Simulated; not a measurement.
# ThSO (P4/nmm): the host for defect calculations, part 3 of 3

Aim: the runs on the perfect crystal ThSO (P4/nmm) that a defect calculation needs first.

Plane-wave PAW DFT, r2SCAN; relaxation of the host's cell and atoms (the session's first sound run).

So far. Step 2 (Host cell relaxation): Little changed from the start: no atom moved by 0.005 Å and no cell edge by 0.1 %.

### Step 6. Defect free supercell relaxed from displaced atoms

This step: plane-wave PAW DFT, r2SCAN; relaxation of the defect-free supercell from random displacements, a test of the host's stability.

pristine.rattled/input.yaml

```yaml
crystal:
  lattice:
    - [7.9537749189, 0.0, 0.0]
    - [0.0, 7.9537749189, 0.0]
    - [0.0, 0.0, 13.5444494736]
  atoms:
    - { symbol: Th, position: [0.25, 0.0, 0.4002650007] }
    - { symbol: Th, position: [0.0, 0.25, 0.0997349993] }
    - { symbol: S, position: [0.0, 0.25, 0.3196610648] }
    - { symbol: S, position: [0.25, 0.0, 0.1803389352] }
    - { symbol: O, position: [0.0, 0.0, 0.0] }
    - { symbol: O, position: [0.25, 0.25, 0.0] }
    - { symbol: Th, position: [0.25, 0.0, 0.9002650007] }
    - { symbol: Th, position: [0.0, 0.25, 0.5997349993] }
    - { symbol: S, position: [0.0, 0.25, 0.8196610648] }
    - { symbol: S, position: [0.25, 0.0, 0.6803389352] }
    - { symbol: O, position: [0.0, 0.0, 0.5] }
    - { symbol: O, position: [0.25, 0.25, 0.5] }
    - { symbol: Th, position: [0.25, 0.5, 0.4002650007] }
    - { symbol: Th, position: [0.0, 0.75, 0.0997349993] }
    - { symbol: S, position: [0.0, 0.75, 0.3196610648] }
    - { symbol: S, position: [0.25, 0.5, 0.1803389352] }
    - { symbol: O, position: [0.0, 0.5, 0.0] }
    - { symbol: O, position: [0.25, 0.75, 0.0] }
    - { symbol: Th, position: [0.25, 0.5, 0.9002650007] }
    - { symbol: Th, position: [0.0, 0.75, 0.5997349993] }
    - { symbol: S, position: [0.0, 0.75, 0.8196610648] }
    - { symbol: S, position: [0.25, 0.5, 0.6803389352] }
    - { symbol: O, position: [0.0, 0.5, 0.5] }
    - { symbol: O, position: [0.25, 0.75, 0.5] }
    - { symbol: Th, position: [0.75, 0.0, 0.4002650007] }
    - { symbol: Th, position: [0.5, 0.25, 0.0997349993] }
    - { symbol: S, position: [0.5, 0.25, 0.3196610648] }
    - { symbol: S, position: [0.75, 0.0, 0.1803389352] }
    - { symbol: O, position: [0.5, 0.0, 0.0] }
    - { symbol: O, position: [0.75, 0.25, 0.0] }
    - { symbol: Th, position: [0.75, 0.0, 0.9002650007] }
    - { symbol: Th, position: [0.5, 0.25, 0.5997349993] }
    - { symbol: S, position: [0.5, 0.25, 0.8196610648] }
    - { symbol: S, position: [0.75, 0.0, 0.6803389352] }
    - { symbol: O, position: [0.5, 0.0, 0.5] }
    - { symbol: O, position: [0.75, 0.25, 0.5] }
    - { symbol: Th, position: [0.75, 0.5, 0.4002650007] }
    - { symbol: Th, position: [0.5, 0.75, 0.0997349993] }
    - { symbol: S, position: [0.5, 0.75, 0.3196610648] }
    - { symbol: S, position: [0.75, 0.5, 0.1803389352] }
    - { symbol: O, position: [0.5, 0.5, 0.0] }
    - { symbol: O, position: [0.75, 0.75, 0.0] }
    - { symbol: Th, position: [0.75, 0.5, 0.9002650007] }
    - { symbol: Th, position: [0.5, 0.75, 0.5997349993] }
    - { symbol: S, position: [0.5, 0.75, 0.8196610648] }
    - { symbol: S, position: [0.75, 0.5, 0.6803389352] }
    - { symbol: O, position: [0.5, 0.5, 0.5] }
    - { symbol: O, position: [0.75, 0.75, 0.5] }
basis:
  ecutwfc: 500
  xc_grid: 2
hamiltonian:
  xc: r2scan
kpoints:
  mp_grid: { grid: [1, 1, 1] }
scf:
  occupations: { method: fermi_dirac, width: 0.01 }
  max_iter: 80
output:
  forces: true
relax:
  f_tol: 0.01
  max_steps: 120
  random_displacement: { amplitude: 0.08, seed: 7237 }
checkpoint:
  write: "../pristine.rattled.run"
  compress: false
  write_wavefunctions: false
  write_every: 100000
```

The run is started by

```
> dft run input.yaml --threads 4 --pin off --max-ram 7536MiB --backend cpu --events-out ev --progress --plain --runs-dir out
```

Numbers of over 12 decimals in the logs are rounded to 6 here.

What it wrote:

```text
[...]
Crystal: 48 atoms, lattice volume = 856.856 Å³
Basis set: ecut = 500 eV, 21777 PW (Γ), exchange–correlation on 120×120×200 points (8 copies of the dense FFT grid, shifted against one another)
Bands: 240, of which v1, the nominal top of the filled ones, is band 192 counted from 1 (191 counted from 0)
Symmetry: 1 space group operations
k-points: 1
[...]
SCF iter   1: F=—  HF=-235618.367992 eV  |F-HF|=—  |Δ(HF+E_count)|=         —  Δρ=1.38e-2  dr2=2.32e0  dr2_τ=1.61e0  ethr=1.77e-3  ⟨swp⟩=7.0  Hψ=1031  notcnv=0  defer=26
[...]
SCF iter   7: F=-235619.453453 eV  HF=-235619.453454 eV  |F-HF|=2.14e-7  |Δ(HF+E_count)|=   8.21e-7  Δρ=1.70e-5  dr2=2.23e-6  dr2_τ=1.63e-7  ethr=6.51e-10  ⟨swp⟩=3.0  Hψ=982  notcnv=0
SCF 1 converged in 7 iterations: F = -235619.453453 eV  dr2 = 2.23e-6
[...]
relax step   1: F+E_penalty+E_count = -235619.45345344 eV  Δ(F+E_penalty+E_count) = +0.000e0 eV  max|allowed force component| = 1.696e0 eV/Å  Δτ_max = 0.0000 Å  (7 SCF iters, dr2 threshold 2.50e-6 eV, accepted)
[...]
relax step   2: F+E_penalty+E_count = -235618.61614157 eV  Δ(F+E_penalty+E_count) = +8.373e-1 eV  max|allowed force component| = 2.838e0 eV/Å  Δτ_max = 0.1949 Å  (7 SCF iters, dr2 threshold 1.00e-4 eV, rejected (line search))
relax step   3: F+E_penalty+E_count = -235620.86446551 eV  Δ(F+E_penalty+E_count) = -1.411e0 eV  max|allowed force component| = 1.385e-1 eV/Å  Δτ_max = 0.0975 Å  (9 SCF iters, accepted)
relax step   4: F+E_penalty+E_count = -235620.87645915 eV  Δ(F+E_penalty+E_count) = -1.199e-2 eV  max|allowed force component| = 1.242e-2 eV/Å  Δτ_max = 0.0201 Å  (6 SCF iters, dr2 threshold 1.20e-6 eV, accepted)
SCF iter   1: F=—  HF=-235620.877114 eV  |F-HF|=—  |Δ(HF+E_count)|=         —  Δρ=1.07e-4  dr2=9.21e-5  dr2_τ=5.88e-4  ethr=4.65e-7  ⟨swp⟩=2.0  Hψ=443  notcnv=0  defer=26
[...]
SCF iter   5: F=-235620.876571 eV  HF=-235620.876571 eV  |F-HF|=9.08e-9  |Δ(HF+E_count)|=   1.03e-7  Δρ=2.16e-6  dr2=2.80e-8  dr2_τ=3.12e-9  ethr=2.60e-11  ⟨swp⟩=4.0  Hψ=731  notcnv=0
SCF 5 converged in 5 iterations: F = -235620.876571 eV  dr2 = 2.80e-8
relax step   5: F+E_penalty+E_count = -235620.87657062 eV  Δ(F+E_penalty+E_count) = -1.115e-4 eV  max|allowed force component| = 2.968e-3 eV/Å  Δτ_max = 0.0018 Å  (5 SCF iters, accepted)
[...]
SCF iter   2: F=-235620.876571 eV  HF=-235620.876571 eV  |F-HF|=7.16e-9  |Δ(HF+E_count)|=   9.40e-9  Δρ=1.18e-6  dr2=8.26e-9  dr2_τ=7.68e-10  ethr=7.29e-12  ⟨swp⟩=3.0  Hψ=558  notcnv=0
SCF 6 converged in 2 iterations: F = -235620.876571 eV  dr2 = 8.26e-9
SCF converged after 2 iterations
Free energy (F): -235620.876571 eV
[...]
Internal energy: -235620.876571 eV  (E = F + TS)
E sigma→0 (E₀):  -235620.876571 eV
Fermi energy:    12.798304 eV
[...]
--- Forces (eV/Å), atoms counted from 1 ---
  atom   1  Th     0.00038134     0.00020580     0.00261646
  atom   2  Th    -0.00031167     0.00012071    -0.00292437
  atom   3  S      0.00087819     0.00042475    -0.00069499
  atom   4  S     -0.00083476    -0.00057936     0.00063019
  atom   5  O     -0.00012286     0.00009503     0.00131038
  atom   6  O     -0.00013623    -0.00012273     0.00122084
  atom   7  Th    -0.00036954    -0.00012628    -0.00091813
  atom   8  Th     0.00011802     0.00009253     0.00051323
  atom   9  S     -0.00067758    -0.00080093     0.00022695
  atom  10  S      0.00087997     0.00055641    -0.00027108
  atom  11  O      0.00011134     0.00004686    -0.00149548
  atom  12  O      0.00000812     0.00008882    -0.00129176
  atom  13  Th     0.00043090    -0.00013114     0.00274940
  atom  14  Th    -0.00051859    -0.00048126    -0.00242047
  atom  15  S      0.00080674     0.00060137    -0.00091393
  atom  16  S     -0.00089342    -0.00052922     0.00064714
  atom  17  O     -0.00015361    -0.00018760     0.00153396
  atom  18  O      0.00006055     0.00011053     0.00133242
  atom  19  Th    -0.00053651    -0.00019285    -0.00056765
  atom  20  Th     0.00052308     0.00022787     0.00063546
  atom  21  S     -0.00097440    -0.00071352     0.00030864
  atom  22  S      0.00111555     0.00045005    -0.00039951
  atom  23  O      0.00012236    -0.00014307    -0.00131657
  atom  24  O      0.00001015    -0.00007305    -0.00145830
  atom  25  Th     0.00021837     0.00015796     0.00284761
  atom  26  Th    -0.00022612     0.00021517    -0.00270210
  atom  27  S      0.00069963     0.00049115    -0.00055453
  atom  28  S     -0.00061282    -0.00067139     0.00056866
  atom  29  O      0.00010136    -0.00009308     0.00111616
  atom  30  O     -0.00006558    -0.00026467     0.00098560
  atom  31  Th    -0.00025353    -0.00048586    -0.00058823
  atom  32  Th     0.00033671     0.00030832     0.00084707
  atom  33  S     -0.00090621    -0.00089723     0.00009549
  atom  34  S      0.00085317     0.00079204    -0.00017095
  atom  35  O      0.00007369    -0.00001088    -0.00113203
  atom  36  O      0.00010956    -0.00001305    -0.00111409
  atom  37  Th     0.00005596     0.00006964     0.00293440
  atom  38  Th    -0.00014355    -0.00036747    -0.00276621
  atom  39  S      0.00068139     0.00060534    -0.00067033
  atom  40  S     -0.00067953    -0.00063908     0.00027788
  atom  41  O      0.00002209    -0.00016623     0.00116502
  atom  42  O     -0.00012938     0.00008494     0.00139414
  atom  43  Th    -0.00004245    -0.00002112    -0.00094877
  atom  44  Th     0.00030881    -0.00017703     0.00066946
  atom  45  S     -0.00069145    -0.00045035     0.00014462
  atom  46  S      0.00069256     0.00034042    -0.00032499
  atom  47  O      0.00010157    -0.00002243    -0.00107493
  atom  48  O      0.00006210    -0.00003734    -0.00115135
  max |Σ_I F_I| component: 2.31e-3 eV/Å
--- Relaxed structure (5 steps of the walk, 4 accepted, 0 SCFs on fresh bases) ---
  F+E_penalty+E_count = -235620.87657062 eV   max|allowed force component| = 2.968e-3 eV/Å
  atoms:
    - { symbol: Th, position: [0.249195, 0.001416, 0.401095] }
    - { symbol: Th, position: [-0.000722, 0.251458, 0.100307] }
    - { symbol: S, position: [-0.000794, 0.251405, 0.320881] }
    - { symbol: S, position: [0.249279, 0.001451, 0.180518] }
    - { symbol: O, position: [-0.000725, 0.001460, 0.000697] }
    - { symbol: O, position: [0.249275, 0.251460, 0.000698] }
    - { symbol: Th, position: [0.249277, 0.001459, 0.901101] }
    - { symbol: Th, position: [-0.000802, 0.251418, 0.600300] }
    - { symbol: S, position: [-0.000728, 0.251457, 0.820873] }
    - { symbol: S, position: [0.249207, 0.001409, 0.680526] }
    - { symbol: O, position: [-0.000805, 0.001418, 0.500707] }
    - { symbol: O, position: [0.249197, 0.251417, 0.500704] }
    - { symbol: Th, position: [0.249196, 0.501421, 0.401094] }
    - { symbol: Th, position: [-0.000721, 0.751461, 0.100302] }
    - { symbol: S, position: [-0.000790, 0.751404, 0.320882] }
    - { symbol: S, position: [0.249280, 0.501450, 0.180518] }
    - { symbol: O, position: [-0.000723, 0.501462, 0.000696] }
    - { symbol: O, position: [0.249273, 0.751459, 0.000698] }
    - { symbol: Th, position: [0.249279, 0.501459, 0.901099] }
    - { symbol: Th, position: [-0.000808, 0.751416, 0.600300] }
    - { symbol: S, position: [-0.000716, 0.751462, 0.820872] }
    - { symbol: S, position: [0.249197, 0.501404, 0.680526] }
    - { symbol: O, position: [-0.000804, 0.501419, 0.500704] }
    - { symbol: O, position: [0.249197, 0.751420, 0.500706] }
    - { symbol: Th, position: [0.749198, 0.001416, 0.401092] }
    - { symbol: Th, position: [0.499276, 0.251456, 0.100307] }
    - { symbol: S, position: [0.499208, 0.251404, 0.320879] }
    - { symbol: S, position: [0.749277, 0.001452, 0.180518] }
    - { symbol: O, position: [0.499273, 0.001461, 0.000699] }
    - { symbol: O, position: [0.749275, 0.251463, 0.000703] }
    - { symbol: Th, position: [0.749276, 0.001463, 0.901099] }
    - { symbol: Th, position: [0.499197, 0.251417, 0.600296] }
    - { symbol: S, position: [0.499285, 0.251464, 0.820874] }
    - { symbol: S, position: [0.749199, 0.001398, 0.680524] }
    - { symbol: O, position: [0.499196, 0.001418, 0.500701] }
    - { symbol: O, position: [0.749196, 0.251418, 0.500702] }
    - { symbol: Th, position: [0.749199, 0.501418, 0.401092] }
    - { symbol: Th, position: [0.499276, 0.751459, 0.100306] }
    - { symbol: S, position: [0.499207, 0.751403, 0.320880] }
    - { symbol: S, position: [0.749280, 0.501455, 0.180520] }
    - { symbol: O, position: [0.499273, 0.501463, 0.000701] }
    - { symbol: O, position: [0.749276, 0.751461, 0.000696] }
    - { symbol: Th, position: [0.749275, 0.501460, 0.901103] }
    - { symbol: Th, position: [0.499196, 0.751420, 0.600299] }
    - { symbol: S, position: [0.499275, 0.751452, 0.820874] }
    - { symbol: S, position: [0.749207, 0.501411, 0.680525] }
    - { symbol: O, position: [0.499194, 0.501418, 0.500701] }
    - { symbol: O, position: [0.749195, 0.751419, 0.500701] }
```

Run time: 46 s. Hardware: 4 threads of Arm Neoverse V1, shared host; peak memory 1.3 GiB; 3 min of CPU time.

The steps of the relaxation:

```csv
step,energy less that of the first step (eV),largest force component (eV/Å)
1,0.0000,1.6964
2,0.8373,2.8376
3,-1.4110,0.1385
4,-1.4230,0.0124
5,-1.4231,0.0030
```

Relaxation step 2 was tried and not accepted.

The relaxation ends 30 meV an atom lower than the displaced start, with a largest force component of 0.0030 eV/Å.

### Step 7. What came out

| Property | Result |
| --- | --- |
| primitive cell vectors, lengths | 3.977, 3.977, 6.772 Å |
| supercell relaxed in its symmetry less the displaced and relaxed one | 0.000 eV |
| energy an atom at the zone centre alone less that on the dense mesh | 0.041 eV |

**Reading.** Step 6: The energy fell by 1.423 eV from the randomly displaced start; against the sites as typed, S15 ends farthest off, by 0.01 Å, once the mean shift is taken out. The displaced cell ends within 0.01 eV of the symmetric one relaxed in its symmetry, so no lower structure shows in this supercell. All at zero temperature.

[Logs are printed without paths, hosts, clocks, repeated set-up lines and the standing remarks that a program may print on its own settings, such as how far it seeks lower states.]

[Hosts, paths, dates, database ids (printed as entryN), source tags and the programs' standing remarks are cut or masked in the printed files.]

[Runs of the host that timed out are not shown.]

[For some hosts the program warned that the k-mesh of the response run may be too coarse for force constants and the static dielectric constant; such warnings are not always shown.]

[The program warned that the k-mesh of a response run behind this text may be too coarse: force constants, and the static dielectric constant and all else formed from them, are not shown converged.]
